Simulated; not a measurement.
# Ba2CuTeO6: parallel and opposed starts, part 3 of 3

Does Ba2CuTeO6 prefer parallel or opposed moments?

Plane-wave spin-polarised DFT; first run at PBEsol with U = 6 eV on Cu d; each input names its own settings.

So far, largest site moment (μB): step 2 (start 1: ferro ++) 0.629; step 4 (start 3: antiferro q=(1/2,0,0) +−+−) 0.621; step 5 (start 4: antiferro q=(1/2,0,0) +−−+) 0.614; step 6 (run 5 (antiferro q=(0,1/2,1/2) +−−+)) 0.624; step 7 (start 6: antiferro +−) 0.621.

### Step 8. Order 7, typed as antiferro q=(1/2,0,0) +−+−

Level of this step: PBEsol with U = 6 eV on Cu d; plane-wave spin-polarised DFT, collinear, default PAW files, self-consistent single point.

An open shell under U can end in several orbital states, so this order is run again from the occupation matrices of the lowest run so far.

Contents of input.yaml:

```yaml
crystal:
  lattice:
    - [11.4799443194, 0.0, 0.0]
    - [-2.8673189873, 5.1303500474, 0.0]
    - [-0.0145053807, -3.1285267999, 9.6498166835]
  atoms:
    - { symbol: Ba, position: [0.06444487, 0.25741334, 0.37590949] }
    - { symbol: Ba, position: [0.56444487, 0.25741334, 0.37590949] }
    - { symbol: Ba, position: [0.43555513, 0.74258666, 0.62409051] }
    - { symbol: Ba, position: [0.93555513, 0.74258666, 0.62409051] }
    - { symbol: Ba, position: [0.358326065, 0.43143352, 0.14667728] }
    - { symbol: Ba, position: [0.858326065, 0.43143352, 0.14667728] }
    - { symbol: Ba, position: [0.141673935, 0.56856648, 0.85332272] }
    - { symbol: Ba, position: [0.641673935, 0.56856648, 0.85332272] }
    - { symbol: Cu, position: [0.29614025, 0.18610233, 0.78320736], spin: 1.0 }
    - { symbol: Cu, position: [0.79614025, 0.18610233, 0.78320736], spin: -1.0 }
    - { symbol: Cu, position: [0.20385975, 0.81389767, 0.21679264], spin: 1.0 }
    - { symbol: Cu, position: [0.70385975, 0.81389767, 0.21679264], spin: -1.0 }
    - { symbol: Te, position: [0.0, 0.0, 0.0] }
    - { symbol: Te, position: [0.5, 0.0, 0.0] }
    - { symbol: Te, position: [0.25, 0.0, 0.5] }
    - { symbol: Te, position: [0.75, 0.0, 0.5] }
    - { symbol: O, position: [0.18191012, 0.7286449, 0.59540379] }
    - { symbol: O, position: [0.68191012, 0.7286449, 0.59540379] }
    - { symbol: O, position: [0.31808988, 0.2713551, 0.40459621] }
    - { symbol: O, position: [0.81808988, 0.2713551, 0.40459621] }
    - { symbol: O, position: [0.143416795, 0.09686313, 0.88666504] }
    - { symbol: O, position: [0.643416795, 0.09686313, 0.88666504] }
    - { symbol: O, position: [0.084456955, 0.79250461, 0.36682444] }
    - { symbol: O, position: [0.584456955, 0.79250461, 0.36682444] }
    - { symbol: O, position: [0.406555005, 0.6320427, 0.87661663] }
    - { symbol: O, position: [0.906555005, 0.6320427, 0.87661663] }
    - { symbol: O, position: [0.09655616, 0.89909109, 0.10928847] }
    - { symbol: O, position: [0.59655616, 0.89909109, 0.10928847] }
    - { symbol: O, position: [0.31216744, 0.79255499, 0.36802349] }
    - { symbol: O, position: [0.81216744, 0.79255499, 0.36802349] }
    - { symbol: O, position: [0.40344384, 0.10090891, 0.89071153] }
    - { symbol: O, position: [0.90344384, 0.10090891, 0.89071153] }
    - { symbol: O, position: [0.415543045, 0.20749539, 0.63317556] }
    - { symbol: O, position: [0.915543045, 0.20749539, 0.63317556] }
    - { symbol: O, position: [0.356583205, 0.90313687, 0.11333496] }
    - { symbol: O, position: [0.856583205, 0.90313687, 0.11333496] }
    - { symbol: O, position: [0.093444995, 0.3679573, 0.12338337] }
    - { symbol: O, position: [0.593444995, 0.3679573, 0.12338337] }
    - { symbol: O, position: [0.18783256, 0.20744501, 0.63197651] }
    - { symbol: O, position: [0.68783256, 0.20744501, 0.63197651] }
magnetization:
  spin_polarized: true
kpoints:
  mp_grid: { grid: [3, 6, 4] }
hamiltonian:
  xc: pbesol
  hubbard:
    occupation_matrices:
      a4_more:
        matrix:
          - [0.997, 0.0002, -0.0005, -0.0002, 0.0001]
          - [0.0002, 0.9908, 0.0001, 0.0, -0.005]
          - [-0.0005, 0.0001, 0.9938, -0.0044, 0.0]
          - [-0.0002, 0.0, -0.0044, 0.9931, -0.0001]
          - [0.0001, -0.005, 0.0, -0.0001, 0.9945]
      a4_less:
        matrix:
          - [0.9967, 0.0033, -0.0006, -0.0004, 0.0019]
          - [0.0033, 0.553, 0.0012, -0.0021, -0.247]
          - [-0.0006, 0.0012, 0.9934, -0.005, 0.0006]
          - [-0.0004, -0.0021, -0.005, 0.9924, -0.0013]
          - [0.0019, -0.247, 0.0006, -0.0013, 0.8609]
      a5_more:
        matrix:
          - [0.997, 0.0002, -0.0005, -0.0002, 0.0001]
          - [0.0002, 0.9908, 0.0001, 0.0, -0.005]
          - [-0.0005, 0.0001, 0.9938, -0.0044, 0.0]
          - [-0.0002, 0.0, -0.0044, 0.9931, -0.0001]
          - [0.0001, -0.005, 0.0, -0.0001, 0.9945]
      a5_less:
        matrix:
          - [0.9967, 0.0033, -0.0006, -0.0004, 0.0019]
          - [0.0033, 0.553, 0.0012, -0.0021, -0.247]
          - [-0.0006, 0.0012, 0.9934, -0.005, 0.0006]
          - [-0.0004, -0.0021, -0.005, 0.9924, -0.0013]
          - [0.0019, -0.247, 0.0006, -0.0013, 0.8609]
    sites:
      - { site: 8, l: d, u_eff: 6.0, starting_ns: [{ spin: up, occupation_matrix: a4_more }, { spin: down, occupation_matrix: a4_less }] }
      - { site: 9, l: d, u_eff: 6.0, starting_ns: [{ spin: up, occupation_matrix: a4_less }, { spin: down, occupation_matrix: a4_more }] }
      - { site: 10, l: d, u_eff: 6.0, starting_ns: [{ spin: up, occupation_matrix: a5_more }, { spin: down, occupation_matrix: a5_less }] }
      - { site: 11, l: d, u_eff: 6.0, starting_ns: [{ spin: up, occupation_matrix: a5_less }, { spin: down, occupation_matrix: a5_more }] }
    projectors: ortho-atomic
scf:
  occupations: { method: fermi_dirac, width: 0.1 }
  lower_state_search: "off"
checkpoint:
  write: ground.run
  compress: false
  write_wavefunctions: false
  write_every: 100000
```

Run with:

```console
$ dft run input.yaml --threads 32 --pin off --max-ram 92160MiB --backend cuda --events-out ev --progress --plain --runs-dir out --max-vram 78GiB
```

Numbers of over 12 decimals in the logs are rounded to 6 here.

What it wrote:

```text
[...]
Crystal: 40 atoms, lattice volume = 568.337 Å³
Basis set: ecut = 420 eV, 11105 PW (Γ)
Bands: 224, of which v1, the nominal top of the filled ones, is band 182 counted from 1 (181 counted from 0)
Symmetry: 2 space group operations
[...]
k-points: 38 of 72
[...]
Free energy (F): -114330.922754 eV
[...]
Internal energy: -114330.916161 eV  (E = F + TS)
E sigma→0 (E₀):  -114330.919457 eV
Entropy (-TS):   -0.006593 eV (-0.165 meV/atom)
Fermi energy:    10.079777 eV
[...]
--- Specified on-site occupations, and those of the state reported ---
  electrons in the specified blocks: 37.4624 specified, 37.4463 found
[...]
Occupation matrices written to <dir>
[key lines of the parts left out:]
SCF converged after 18 iterations
Magnetization: 0.0000 μB (182.0000 up, 182.0000 down)
```

It took 7.8 s on 1 × NVIDIA GB200 with 32 threads of Arm Neoverse V2, shared host; peak memory 2.6 GiB.

The run ends antiferromagnetic, with moments up to 0.621 μB, 0.839 meV an atom below the first run in free energy.

It ends on the same state as the earlier run of this order.

### Step 9. Run 8 (ferro ++)

The same order again, its shells started from the orbital state of the lowest run.

Contents of input.yaml:

```yaml
crystal:
  lattice:
    - [5.7399721597, 0.0, 0.0]
    - [-2.8673189873, 5.1303500474, 0.0]
    - [-0.0145053807, -3.1285267999, 9.6498166835]
  atoms:
    - { symbol: Ba, position: [0.12888974, 0.25741334, 0.37590949] }
    - { symbol: Ba, position: [0.87111026, 0.74258666, 0.62409051] }
    - { symbol: Ba, position: [0.71665213, 0.43143352, 0.14667728] }
    - { symbol: Ba, position: [0.28334787, 0.56856648, 0.85332272] }
    - { symbol: Cu, position: [0.5922805, 0.18610233, 0.78320736], spin: 1.0 }
    - { symbol: Cu, position: [0.4077195, 0.81389767, 0.21679264], spin: 1.0 }
    - { symbol: Te, position: [0.0, 0.0, 0.0] }
    - { symbol: Te, position: [0.5, 0.0, 0.5] }
    - { symbol: O, position: [0.36382024, 0.7286449, 0.59540379] }
    - { symbol: O, position: [0.63617976, 0.2713551, 0.40459621] }
    - { symbol: O, position: [0.28683359, 0.09686313, 0.88666504] }
    - { symbol: O, position: [0.16891391, 0.79250461, 0.36682444] }
    - { symbol: O, position: [0.81311001, 0.6320427, 0.87661663] }
    - { symbol: O, position: [0.19311232, 0.89909109, 0.10928847] }
    - { symbol: O, position: [0.62433488, 0.79255499, 0.36802349] }
    - { symbol: O, position: [0.80688768, 0.10090891, 0.89071153] }
    - { symbol: O, position: [0.83108609, 0.20749539, 0.63317556] }
    - { symbol: O, position: [0.71316641, 0.90313687, 0.11333496] }
    - { symbol: O, position: [0.18688999, 0.3679573, 0.12338337] }
    - { symbol: O, position: [0.37566512, 0.20744501, 0.63197651] }
magnetization:
  spin_polarized: true
kpoints:
  mp_grid: { grid: [6, 6, 4] }
hamiltonian:
  xc: pbesol
  hubbard:
    occupation_matrices:
      a4_more:
        matrix:
          - [0.997, 0.0002, -0.0005, -0.0002, 0.0001]
          - [0.0002, 0.9908, 0.0001, 0.0, -0.005]
          - [-0.0005, 0.0001, 0.9938, -0.0044, 0.0]
          - [-0.0002, 0.0, -0.0044, 0.9931, -0.0001]
          - [0.0001, -0.005, 0.0, -0.0001, 0.9945]
      a4_less:
        matrix:
          - [0.9967, 0.0033, -0.0006, -0.0004, 0.0019]
          - [0.0033, 0.553, 0.0012, -0.0021, -0.247]
          - [-0.0006, 0.0012, 0.9934, -0.005, 0.0006]
          - [-0.0004, -0.0021, -0.005, 0.9924, -0.0013]
          - [0.0019, -0.247, 0.0006, -0.0013, 0.8609]
      a5_more:
        matrix:
          - [0.997, 0.0002, -0.0005, -0.0002, 0.0001]
          - [0.0002, 0.9908, 0.0001, 0.0, -0.005]
          - [-0.0005, 0.0001, 0.9938, -0.0044, 0.0]
          - [-0.0002, 0.0, -0.0044, 0.9931, -0.0001]
          - [0.0001, -0.005, 0.0, -0.0001, 0.9945]
      a5_less:
        matrix:
          - [0.9967, 0.0033, -0.0006, -0.0004, 0.0019]
          - [0.0033, 0.553, 0.0012, -0.0021, -0.247]
          - [-0.0006, 0.0012, 0.9934, -0.005, 0.0006]
          - [-0.0004, -0.0021, -0.005, 0.9924, -0.0013]
          - [0.0019, -0.247, 0.0006, -0.0013, 0.8609]
    sites:
      - { site: 4, l: d, u_eff: 6.0, starting_ns: [{ spin: up, occupation_matrix: a4_more }, { spin: down, occupation_matrix: a4_less }] }
      - { site: 5, l: d, u_eff: 6.0, starting_ns: [{ spin: up, occupation_matrix: a5_more }, { spin: down, occupation_matrix: a5_less }] }
    projectors: ortho-atomic
scf:
  occupations: { method: fermi_dirac, width: 0.1 }
  lower_state_search: "off"
checkpoint:
  write: ground.run
  compress: false
  write_wavefunctions: false
  write_every: 100000
```

What it wrote:

```text
[...]
GPU FFT provider: cuFFT
GPU libraries: cuBLAS 13.8.1, cuFFT 12.4.0, cuSOLVER 12.3.2
[...]
Crystal: 20 atoms, lattice volume = 284.168 Å³
Basis set: ecut = 420 eV, 5561 PW (Γ)
Bands: 112, of which v1, the nominal top of the filled ones, is band 91 counted from 1 (90 counted from 0)
Symmetry: 2 space group operations
[...]
k-points: 76 of 144
[...]
Free energy (F): -57165.444596 eV
[...]
Internal energy: -57165.439819 eV  (E = F + TS)
E sigma→0 (E₀):  -57165.442208 eV
Entropy (-TS):   -0.004777 eV (-0.239 meV/atom)
Fermi energy:    10.045191 eV
[...]
--- Specified on-site occupations, and those of the state reported ---
  electrons in the specified blocks: 18.7312 specified, 18.7172 found
[...]
Occupation matrices written to <dir>
[key lines of the parts left out:]
SCF converged after 19 iterations
Magnetization: 1.9966 μB (91.9983 up, 90.0017 down)
```

Run time: 7.7 s. Hardware: 1 × NVIDIA GB200 with 32 threads; peak memory 1.8 GiB.

The run ends ferromagnetic, with moments up to 0.629 μB.

It ends on the same state as the earlier run of this order.

### Step 10. Ranking

Lowest of the starts tried; no proof of the ground state. Ranking, by row:

```csv
typed order,final state,order kept,energy over the lowest (meV an atom),energy (meV a magnetic atom),largest moment (μB),net moment (μB a cell),atoms
"antiferro q=(1/2,0,0) +--+",antiferromagnetic,yes,0,0,0.614,0,40
antiferro +-,antiferromagnetic,yes,0.971,9.706,0.621,0,20
"antiferro q=(1/2,0,0) +-+-",antiferromagnetic,yes,1.05,10.5,0.621,0,40
"antiferro q=(0,1/2,1/2) +--+",antiferromagnetic,yes,1.52,15.2,0.624,0,40
ferro ++,ferromagnetic,yes,1.889,18.89,0.629,1.997,20
```

### Step 11. Check by the couplings

Couplings from a run on the lowest state (constrained moments), the nearest shells, then any above a tenth of the largest J:

```csv
pair,distance (Å),mean J (meV),range within the shell (meV)
Cu–Cu,5.31,-2.36,0
Cu–Cu,5.40,0.242,0.0097
Cu–Cu,5.47,-2.28,0
Cu–Cu,5.74,-2.21,0
Cu–Cu,5.88,0.191,0.0060
Cu–Cu,7.82,0.104,0.020
Cu–Cu,7.92,0.0868,0
Cu–Cu,7.93,0.0425,0.091
```

With E = −Σ J e·e over ordered pairs, summed pair by pair out to 11.76 Å, the orders cost (meV a magnetic atom):

```csv
typed order,self-consistent,from the couplings
"antiferro q=(1/2,0,0) +--+",0.0,0.0
antiferro +-,9.7,9.4
"antiferro q=(1/2,0,0) +-+-",10.5,10.1
"antiferro q=(0,1/2,1/2) +--+",15.2,14.1
ferro ++,18.9,16.9
```

### Step 12. Results

```json
{
  "lowest state found": "antiferromagnetic (typed antiferro q=(1/2,0,0) +−−+)",
  "largest site moment in that state": "0.614 μB",
  "net moment a cell in that state": "0 μB",
  "next state": "antiferromagnetic, 9.71 meV a magnetic atom higher"
}
```

What this shows: Of the runs that finished, the antiferromagnetic state from the start «antiferro q=(1/2,0,0) +−−+» lies lowest, with moments up to 0.614 μB, 9.7 meV a magnetic atom below the next, another antiferromagnetic state. The moments on Cu change by no more than 3 % between the orders, so they keep their size. A coupling run on the lowest state with moments reads a negative rotation (-0.016 meV a cell at q = (0.00, -0.50, 0.00) of its cell, a point of a coarse mesh), so another order, collinear or not, may lie lower; for orders in the ranking the self-consistent energies outweigh this reading. The couplings rank the orders as the self-consistent runs do; the largest miss is 2.00 meV, on an order at 18.9 meV.

**Limits.** The k meshes of the cells are not all equivalent, which blurs small differences. Only 5 distinct collinear end states were compared; further patterns, canted and longer-period orders are not in the ranking. The cell is a computed entry of a database, at its computed volume; whether it is the phase that this substance takes at low temperature was not checked, so the results belong to this structure alone. The program's own search for lower states was off in the run that this rests on.

[Logs and program files are shortened in this print: banners, set-up blocks, solver, clock and traceback lines can be left out without a mark of their own.]

[Logs are printed without paths, hosts, clocks, repeated set-up lines and the standing remarks that a program may print on its own settings, such as how far it seeks lower states.]

[Hosts, paths, dates, database ids (printed as entryN), source tags and the programs' standing remarks are cut or masked in the printed files.]

[Where a cell is said to come from a database of computed structures, the database is the Materials Project.]
